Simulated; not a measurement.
# SrAl2S4 (Cccm): Sr_i (6-fold void), q = +1, part 2 of 2

Wanted: the geometry of Sr_i (6-fold void) at charge +1 in SrAl2S4 (Cccm), and the states that it brings. We take a cell of 56 host atoms with 1 Sr put in.

Plane-wave PAW DFT, PBEsol; relaxation and single points of a defect supercell at fixed charge in a uniform background.

So far: The structure; Relaxation, PBEsol.

## (3) Single point on the relaxed structure

Level of this step: plane-wave PAW DFT, PBEsol; single point of a charged defect supercell on the structure relaxed with PBEsol.

Defect states can disperse in a cell of this size, so the energy is taken again at a 2×2×2 shifted mesh, on the relaxed structure. This run also reports how far each state near the gap is spread, and the spin density at the nuclei.

The sampling is now a 2×2×2 shifted mesh.

File qp1_M1.point/input.yaml:

```yaml
crystal:
  checkpoint: "../qp1_M1.relax.run"
  host: checkpoint
total_charge: 1
basis:
  ecutwfc: 420
  xc_grid: 2
hamiltonian:
  xc: pbesol
kpoints:
  mp_grid: { grid: [2, 2, 2], shift: [0.5, 0.5, 0.5] }
magnetization:
  spin_polarized: true
  initial_magnetization: 1
  spin_locking: { lock_magnetization: hard }
scf:
  occupations: { method: fermi_dirac, width: 0.01 }
  max_iter: 100
output:
  forces: true
  eigenvalues: true
  charged_corrections:
    epsilon: [5.15, 4.65, 4.64]
    static_epsilon: [9.32, 8.46, 7.92]
    defect_position: [0.356364, 0.370336, 0.129664]
  eigenstates: { localisation: true }
  populations: true
  efg: {}
  band_densities: [{ bands: [v1, v1] }, { bands: [c1, c1] }]
  write_density: true
  write_potential: true
  volumetric_format: npy
  elf: true
checkpoint:
  read: "../qp1_M1.relax.run"
  write: "../qp1_M1.point.run"
  compress: false
  write_wavefunctions: false
  write_every: 100000
```

Run with:

```sh
$ dft run input.yaml --threads 4 --pin off --max-ram 7536MiB --backend cpu --events-out ev --progress --plain --runs-dir out
```

Numbers of over 12 decimals in the logs are rounded to 6 here.

Output:

```text
[...]
crystal.checkpoint: the structure is that of <dir>, a `relax` run, at its step 6: its result, under pbesol at a charge of 1 e; 57 atoms read, 0 with a starting moment; crystal.structure_sha256 for this input is
Sr: output.efg is read without spin–orbit coupling, which moves field gradients at and beside such atoms by some per cent and up to a factor of two; PAW files take it under magnetization.noncollinear and magnetization.spin_orbit
[...]
Crystal: 57 atoms, lattice volume = 1277.713 Å³
Basis set: ecut = 420 eV, 24919 PW (Γ), exchange–correlation on 200×162×160 points (8 copies of the dense FFT grid, shifted against one another)
Bands: 222, of which v1, the nominal top of the filled ones, is band 165 counted from 1 (164 counted from 0)
Symmetry: 1 space group operations
[...]
k-points: 4 of 8 (time reversal used)
[...]
Stability of the state it starts from, as read at its close in the collinear treatment: not read negative (Ritz values of 1 − χ₀K, real part plus size of imaginary part, from 1.0 to 1.3, by its mixing steps under no symmetry); [...]
Starting moments: Σ|m| = 1 μB on 57 of 57 sites; this step starts from the density that it was given
[...]
iter 1 solved again at ethr=6.89e-7 eV; its pass at ethr=3.10e-3 eV (dr2=2.27e-3 eV) is discarded
SCF iter   1: F=—  HF=-68229.431665 eV  |F-HF|=—  |Δ(HF+E_count)|=         —  Δρ=2.63e-4 (↑2.63e-4 ↓1.11e-4)  dr2=4.19e-3  dr2_m=1.76e-4  M=1.000 μB ∫|m|=1.076 μB  β_m=0.30  ethr=6.89e-7  ⟨swp⟩=9.6  Hψ=16109  notcnv=0
eigensolver tolerance schedule calibrated: the retry pair's looser diagonalisation under-reported the residual by θ = 0.46 (0.13/decade); [...]
[...]
SCF iter   2: F=—  HF=-68229.431340 eV  |F-HF|=—  |Δ(HF+E_count)|=   3.25e-4  Δρ=1.84e-4 (↑1.84e-4 ↓7.58e-5)  dr2=1.67e-3  dr2_m=8.68e-5  M=1.000 μB ∫|m|=1.075 μB  β_m=0.57  ethr=6.89e-7  ⟨swp⟩=1.6  Hψ=1781  notcnv=0
[...]
SCF iter   7: F=-68229.432219 eV  HF=-68229.432219 eV  |F-HF|=9.31e-9  |Δ(HF+E_count)|=   6.14e-8  Δρ=2.28e-7 (↑2.28e-7 ↓2.13e-7)  dr2=5.74e-9  dr2_m=4.56e-11  M=1.000 μB ∫|m|=1.074 μB  ethr=8.92e-12  ⟨swp⟩=8.9  Hψ=10535  notcnv=0
SCF 1 converged in 7 iterations: F = -68229.432219 eV  dr2 = 5.74e-9
[...]
SCF converged after 7 iterations
[...]
Magnetization: 1.0000 μB (165.0000 up, 164.0000 down)
Absolute magnetization: 1.0731 μB (∫|ρ↑−ρ↓|, with the PAW one-centre terms)
[...]
Per-site moments (μB) at R_I (Å): [(0.00143948, 1.256104), (0.000632411, 1.265349), (0.000635931, 1.267426), [... 54 left out ...]
Free energy (F): -68229.432219 eV
[...]
Internal energy: -68229.432219 eV  (E = F + TS)
E sigma→0 (E₀):  -68229.432219 eV
Fermi energy:    8.345667 (↑ 8.409525, ↓ 6.590093) eV
[...]
--- Forces (eV/Å), atoms counted from 1 ---
  atom   1  Sr     0.00062486    -0.00183885    -0.00108969
  atom   2  Sr    -0.00059101    -0.00926779    -0.00043818
  [... 18 atoms left out ...]
  atom  21  Al     0.00408011     0.03280362     0.02028613
  [... 3 atoms left out ...]
  atom  25  S      0.02902737    -0.00086980     0.02643998
  [... 6 atoms left out ...]
  atom  32  S     -0.01295917    -0.00420371     0.01552700
  atom  33  S      0.00049125    -0.01195192    -0.02042879
  [... 3 atoms left out ...]
  atom  37  S     -0.02158302     0.00463258    -0.01872040
  [... 11 atoms left out ...]
  atom  49  S     -0.00131474    -0.02720337    -0.00775977
  [... 1 atom left out ...]
  atom  51  S      0.03622695     0.01817562    -0.00855410
  [... 1 atom left out ...]
  atom  53  S     -0.02539706     0.01413169    -0.00412741
  atom  54  S     -0.01141196    -0.02562370    -0.00328582
  [... 2 atoms left out ...]
  atom  57  Sr     0.00154176     0.01381209    -0.00942647
  max |Σ_I F_I| component: 1.56e-6 eV/Å
--- PAW observables at the nuclei: V_zz in 10²¹ V/m², potentials from the cell's mean, atoms counted from 1 ---
  [... 40 lines on atoms farther from the defect left out ...]
  atom  21  Al V_zz =    -1.175829   η = 0.3613   by run symmetry: allowed
            electrostatic potential = -1226.856345 V   contact ρ = 10041.391600 e/Å³   contact ρ_s (e/Å³): all electrons +0.047073, valence +0.048154
  [... 6 lines on atoms farther from the defect left out ...]
  atom  25  S  V_zz =    -4.552447   η = 0.7182   by run symmetry: allowed
[...]
atom  32  S  V_zz =    -4.554395   η = 0.7251   by run symmetry: allowed
[...]
atom  33  S  V_zz =    -4.545083   η = 0.7290   by run symmetry: allowed
[...]
atom  37  S  V_zz =    -4.550043   η = 0.7436   by run symmetry: allowed
[...]
atom  49  S  V_zz =    -4.648696   η = 0.6352   by run symmetry: allowed
[...]
atom  51  S  V_zz =    -4.630715   η = 0.6440   by run symmetry: allowed
[...]
atom  53  S  V_zz =    -4.619244   η = 0.6529   by run symmetry: allowed
[...]
atom  54  S  V_zz =    -4.633311   η = 0.6509   by run symmetry: allowed
[...]
atom  57  Sr V_zz =    +2.485286   η = 0.6671   by run symmetry: allowed
[...]
F Makov-Payne    = n/a  (the rows are of the electrons' constant alone; dft place-levels tells what screens the charge)
[...]
--- Band table (eV; the first three rows and the last of 8) ---
[...]
[... further k-points left out ...]
--- Löwdin populations: 57 sites ---
  site symbol       q [e]    m [muB]
     0     Sr      8.3194     0.0019
     1     Sr      8.3160     0.0020
  [... 18 atoms left out ...]
    20     Al      2.4894     0.0152
  [... 3 atoms left out ...]
    24      S      6.5847    -0.0003
  [... 6 atoms left out ...]
    31      S      6.5855    -0.0002
    32      S      6.5846    -0.0001
  [... 3 atoms left out ...]
    36      S      6.5854    -0.0001
  [... 11 atoms left out ...]
    48      S      6.5864     0.0001
  [... 1 atom left out ...]
    50      S      6.5854     0.0001
  [... 1 atom left out ...]
    52      S      6.5854     0.0001
    53      S      6.5863     0.0001
  [... 2 atoms left out ...]
    56     Sr      8.3832     0.0648
  spilling = 0.013676 (of n_electrons = 329.000000)
--- Band densities, each state counted as filled ---
  window                                       electrons  max residual (eV)  cut levels
  bands: [v1, v1]                    1.000000 + 1.000000             2.5e-4           0
  bands: [c1, c1]                    1.000000 + 1.000000             4.7e-4           0
```

The job ended after 1.7 min (4 threads of Intel Xeon 6975P-C (Granite Rapids), shared host; peak memory 5.5 GiB; 6.2 min of CPU time).

Under PBEsol at a 2×2×2 shifted mesh the largest force component on this structure is 0.05 eV/Å.

States next to the filling edge at the first k-point, on the run's own zero (eigenstates.tsv). The participation number counts the atoms that a state is spread over, of 57; bands count from 0.

```csv
spin,band,energy (eV),occupation,participation,largest share on,share
down,158,4.287,1.00,21.1,S42,0.12
down,159,4.478,1.00,37.0,S46,0.04
down,160,4.535,1.00,35.6,S39,0.05
down,161,4.575,1.00,34.3,S41,0.05
down,162,4.595,1.00,36.3,S45,0.05
down,163,4.612,1.00,37.7,S26,0.04
down,164,8.538,0.00,19.1,Sr57,0.13
down,165,8.730,0.00,42.3,Sr1,0.06
down,166,8.833,0.00,47.8,Al21,0.04
down,167,8.869,0.00,51.1,Sr2,0.03
down,168,8.897,0.00,49.1,Sr3,0.04
up,159,4.474,1.00,37.0,S46,0.04
up,160,4.532,1.00,35.6,S39,0.05
up,161,4.572,1.00,33.9,S41,0.05
up,162,4.592,1.00,36.0,S45,0.05
up,163,4.609,1.00,37.7,S26,0.04
up,164,8.028,1.00,10.0,Sr57,0.19
up,165,8.706,0.00,42.4,Sr4,0.06
up,166,8.796,0.00,41.1,Sr8,0.06
up,167,8.832,0.00,49.7,Al19,0.03
up,168,8.866,0.00,52.4,Sr3,0.03
up,169,8.914,0.00,45.8,Sr3,0.04
```

Under PBEsol at the first k-point of a 2×2×2 shifted mesh, the highest filled state is spin up, spread over 10 of 57 atoms, and the lowest empty one, 0.51 eV above it, is spin down, spread over 19 of 57 atoms.

Löwdin populations of the atoms near the centre, and their excess over far atoms of the same element, which can also hold differences between inequivalent host sites (the log counts sites from 0):

```csv
atom,distance from the centre (Å),electrons,excess
Sr57,0.28,8.383,0.065
S33,2.88,6.585,0.027
S49,2.89,6.586,0.029
S37,2.97,6.585,0.028
S54,3.03,6.586,0.029
S51,3.11,6.585,0.028
S53,3.25,6.585,0.028
S25,3.28,6.585,0.027
```

The largest moments in the atoms' spheres: Sr57 0.12, Sr8 0.07, Sr5 0.07, Al11 0.00, Al14 0.00, Al17 0.00 μB.

Contact couplings A = (2/3) μ0 ge μB gN μN ρs / (2S h), for each element's most abundant magnetic isotope:

```csv
atom,isotope,distance from the centre (Å),contact spin density (e/Å³),A (MHz)
Sr8,87Sr,3.55,2.71,-78.0
Sr5,87Sr,3.55,2.70,-77.8
Sr57,87Sr,0.28,1.79,-51.6
Al14,27Al,3.74,0.0486,8.4
Al11,27Al,3.91,0.0482,8.3
Al24,27Al,6.81,0.0473,8.2
Al21,27Al,3.38,0.0471,8.1
Al15,27Al,7.01,0.0465,8.0
Al17,27Al,3.56,0.0459,7.9
Al10,27Al,7.10,0.0441,7.6
```

Spin density in the ac plane at fractional y = 0.370, through the centre, with atoms of Sr and Al and S within 0.45 Å of it.

Ten even steps from '0' (-0.28 × 1e-2 e/Å³) to '9' (1.68 × 1e-2 e/Å³), each cell a mean:
```
11111111111111111233211111122222111111111
11111111111111111122221111112222111111111
11111111111111110001111111111222111111111
11111111111111111100011111111111111111111
11111111111111111121111111111111111111111
11111111111111111112221111111111111111111
11111221111111111111112111111111111111111
11111122211111111111111111111111111111111
11111111111111111111111111111111111111111
11111111111111111111111111111211111111111
11111111111111111111111111111221111111111
11111111111111111111111111111111111111111
11111111111111111111111111111111111111111
11111110011111111111111111111111111111111
11111100001111111111111111111111111111111
11111110011111111112222111111111111111111
11111111111221111111222211111111111111111
11111111111122111111122222111111111111111
11111111111111111111111222211111111111111
11111112222343124322211112211111111111111
11111111222359847953222111111111111111111
11111111122235621463222211111111111111111
11111111111111210012222211112211111111111
11111111111111111222111111122221111111111
```
Columns run along a (14.7 Å), rows up along c (11.9 Å). Atoms in or near the plane, at fractional coordinates: Sr at (0.87, 0.13), Sr at (0.88, 0.63), Al at (0.62, 0.12), Al at (0.62, 0.62), Al at (0.13, 0.13), Al at (0.13, 0.63), S at (0.67, 0.41), S at (0.16, 0.42), S at (0.16, 0.93), S at (0.92, 0.33), S at (0.92, 0.83), S at (0.42, 0.83), Sr at (0.37, 0.12).

ELF of down spins in the ac plane at fractional y = 0.370, through the centre, with atoms of Sr and Al and S within 0.45 Å of it. It is the smooth field of the valence electrons, not physical close to the nuclei.

Ten even steps from '0' (0.00) to '9' (0.91), each cell a mean:
```
15997578741001343210026998998520012443100
02798337873003689874104898788741015899852
41269978986202799999721389999973016999998
84114899997401599878962026999985104898789
98510146887410279977886200368873101489768
99851001233310026899998520002321111137988
99962110000000001468899741100001488732478
67740012100000000013578620121100598886214
12320101220000000000023200013210278327830
02354100121000000000013431001321027846971
14789963111000000000146788521221001589983
15899998521000010000257899985210000024552
04998578851001355420048998898520013543100
02699426873003689874115898568851025899852
41169977897203799998511489878973116999998
84114899998411599889852037999996204898789
98510146876310279878985201368874101489768
99841001221111015888997410012321111137989
99962111000268752368999731100001478632478
57720012100289888413678620121100598886214
12310002320059615851124300013210288338720
13454100221016854884013430001321038746961
15789852121000489996125788421221002689972
16999997410000013563027899985210000024651
```
Columns run along a (14.7 Å), rows up along c (11.9 Å). Atoms in or near the plane, at fractional coordinates: Sr at (0.87, 0.13), Sr at (0.88, 0.63), Al at (0.62, 0.12), Al at (0.62, 0.62), Al at (0.13, 0.13), Al at (0.13, 0.63), S at (0.67, 0.41), S at (0.16, 0.42), S at (0.16, 0.93), S at (0.92, 0.33), S at (0.92, 0.83), S at (0.42, 0.83), Sr at (0.37, 0.12).

Valence density in the ac plane at fractional y = 0.370, through the centre, with atoms of Sr and Al and S within 0.45 Å of it. It is the smooth field of the valence electrons, not physical close to the nuclei.

Ten even steps from '0' (0.0 e/Å³) to '9' (2.6 e/Å³), each cell a mean:
```
00134342100000000000000134321000000000000
00024323210000011110000124442100000011100
00001344310000013331000012343200000123321
10000122210000013443200000122210000124443
31000000000000001334320000000100000012334
32100000000000000123321000000000000001233
22100000000000000001121100000000123210011
01100000000000000000001000000000158962000
00000000000000000000000000000000038878400
00000000000000000000000000000000003889720
00011110000000000000000011000000000157630
00123321000000000000000122210000000001110
00134343100000000000000134431000000000000
00013323310000001000000124333100000111100
00001334320000012321000012444210000123321
10000122321000013443100000123210000124443
21000000110000002344310000001110000013344
32100000000000000123321000000000000001233
21100000000013310011221100000000123210011
01100000000037974100011000000000158962000
00000000000016979610000000000000038888300
00000000000002699941000000000000014889720
00111100000000136741000111000000000257620
00123321000000001111000122210000000001110
```
Columns run along a (14.7 Å), rows up along c (11.9 Å). Atoms in or near the plane, at fractional coordinates: Sr at (0.87, 0.13), Sr at (0.88, 0.63), Al at (0.62, 0.12), Al at (0.62, 0.62), Al at (0.13, 0.13), Al at (0.13, 0.63), S at (0.67, 0.41), S at (0.16, 0.42), S at (0.16, 0.93), S at (0.92, 0.33), S at (0.92, 0.83), S at (0.42, 0.83), Sr at (0.37, 0.12).

From the caveats of place-levels on the PBEsol run of this state at a 2×2×2 shifted mesh, each cut to its opening words:

- charge +1 (1 μB): how wide its charge is, is not read beside other atoms or cores, and a band state would take no correction
- charge +1 (1 μB): its displacements don't fall off away from the defect: farther atoms stand 0.076 Å off the host's places

## (4) Outcome

```yaml
charge: +1
total_moment: 1.00 μB, locked in the input
energy_gained_in_the_first_finished_relaxation_of_this_state_as_set_up: 2.49 eV, from the start as set up
largest_displacement_from_the_places_given_at_the_start: 0.58 Å
neighbours_of_sr57: S 3.06, S 3.06, S 3.07, S 3.07, S 3.11, S 3.11, S 3.12, S 3.12 Å
correction_by_place_levels_image_charge_and_alignment_pbesol: 0.51 eV
highest_filled_state_at_the_first_k_point: spin up, spread over 10 of 57 atoms
lowest_empty_state_at_the_first_k_point: 0.51 eV above it, spin down, spread over 19 of 57 atoms
largest_contact_hyperfine_coupling: -78 MHz (87Sr, Sr8)
```

**Reading.** At charge +1 the cell relaxes by 2.49 eV from its start (a figure that depends in part on that start) in its first finished relaxation; after the last one (PBEsol) atoms stand up to 0.58 Å from the places given at the start; at the first k-point the highest filled state is spread over 10 of 57 atoms and the lowest empty one lies 0.51 eV above it. place-levels (PBEsol) holds charge +1 at 1 μB, and puts (+2/+1) at 2.71 eV and (+1/0) at 3.61 eV above the valence top, with a gap of 3.80 eV. The energy fell by 2.492 eV from the randomly displaced start; against the sites as typed, Sr8 ends farthest off, by 0.58 Å, once the mean shift is taken out. Against a neutral run at the same places, place-levels reads the difference in charge as wide (4.45 Å where it is widest against the cell, wide from 1.60 Å); the carrier so read can be that of either run. Limits: PBEsol makes the gap too small and tends to spread out bound carriers.

[Logs are printed without paths, hosts, clocks, repeated set-up lines and the standing remarks that a program may print on its own settings, such as how far it seeks lower states.]

[Hosts, paths, dates, database ids (printed as entryN), source tags and the programs' standing remarks are cut or masked in the printed files.]

[A defect's name tells the site on which it was built; relaxed atoms can leave that site.]

[For some hosts the program warned that the k-mesh of the response run may be too coarse for force constants and the static dielectric constant; such warnings are not shown here.]
